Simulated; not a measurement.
# Monolayer GeSe in a field along the normal: induced dipole (PBEsol)

A gate puts a field across monolayer GeSe. How large is the induced dipole, and what happens to the gap?

All values are computed: unnamed code, PBEsol, plane waves, no spin–orbit coupling; sawtooth field with a dipole correction, atoms held at their zero-field places, cell area 16.73 Å². The field is the one in the vacuum. Energy changes count from the zero-field run.

| field (V/Å) | dipole (e·Å) | energy change (meV) | gap on the path (eV) |
| --- | --- | --- | --- |
| 0.05 | 0.023 | -0.6 | 0.83 |
| 0.1 | ? | ? | ? |
| 0.2 | 0.093 | -9.3 | 0.83 |
| 0.3 | 0.140 | -21.0 | 0.83 |
| 0.4 | 0.187 | -37.4 | 0.83 |

**Fit.** A least-squares line through the shown values, as rounded, is dipole = -0.001 + 0.469 × field (V/Å); it misses them by 0.001 e·Å at most. The fit misses the rows by 0.000 e·Å on average, and their plain mean by 0.053 e·Å, so the fit does better. The slope is the electronic polarisability of the cell, α = 0.469 e·Å²/V. It also sets the energy, −αF²/2 for a sheet without a dipole of its own: -37.5 meV at 0.4 V/Å. From the weakest to the strongest field the gap on the path changes by +0.00 eV.

**The withheld row.** The prediction is -0.001 + 0.469 × (0.1) = 0.046 e·Å. The run gave dipole 0.047 e·Å, energy change -2.3 meV, gap on the path 0.83 eV. The miss in dipole is +0.001 e·Å, within the scatter of the fitted rows. The mean of the shown rows would have missed by -0.064 e·Å.

Ions don't move, so the lattice part of the screening is missing; semilocal functionals overestimate polarisabilities somewhat.

Measured cost of this study's runs, whether or not they are used above (GeSe, 4 atoms, cutoff 420 eV), all on 4 threads of Arm Neoverse V2, shared host:

| run | level | k-mesh | runs | wall time |
| --- | --- | --- | --- | --- |
| relaxation of atoms | PBEsol+D3(BJ) | 6×6×1 | 1 | 14 s |
| SCF, states at listed k-points and DOS | PBEsol | 8×6×1 | 1 | 14 s |
| SCF and bands | PBEsol | 8×6×1 | 5 | 14 to 15 s each |
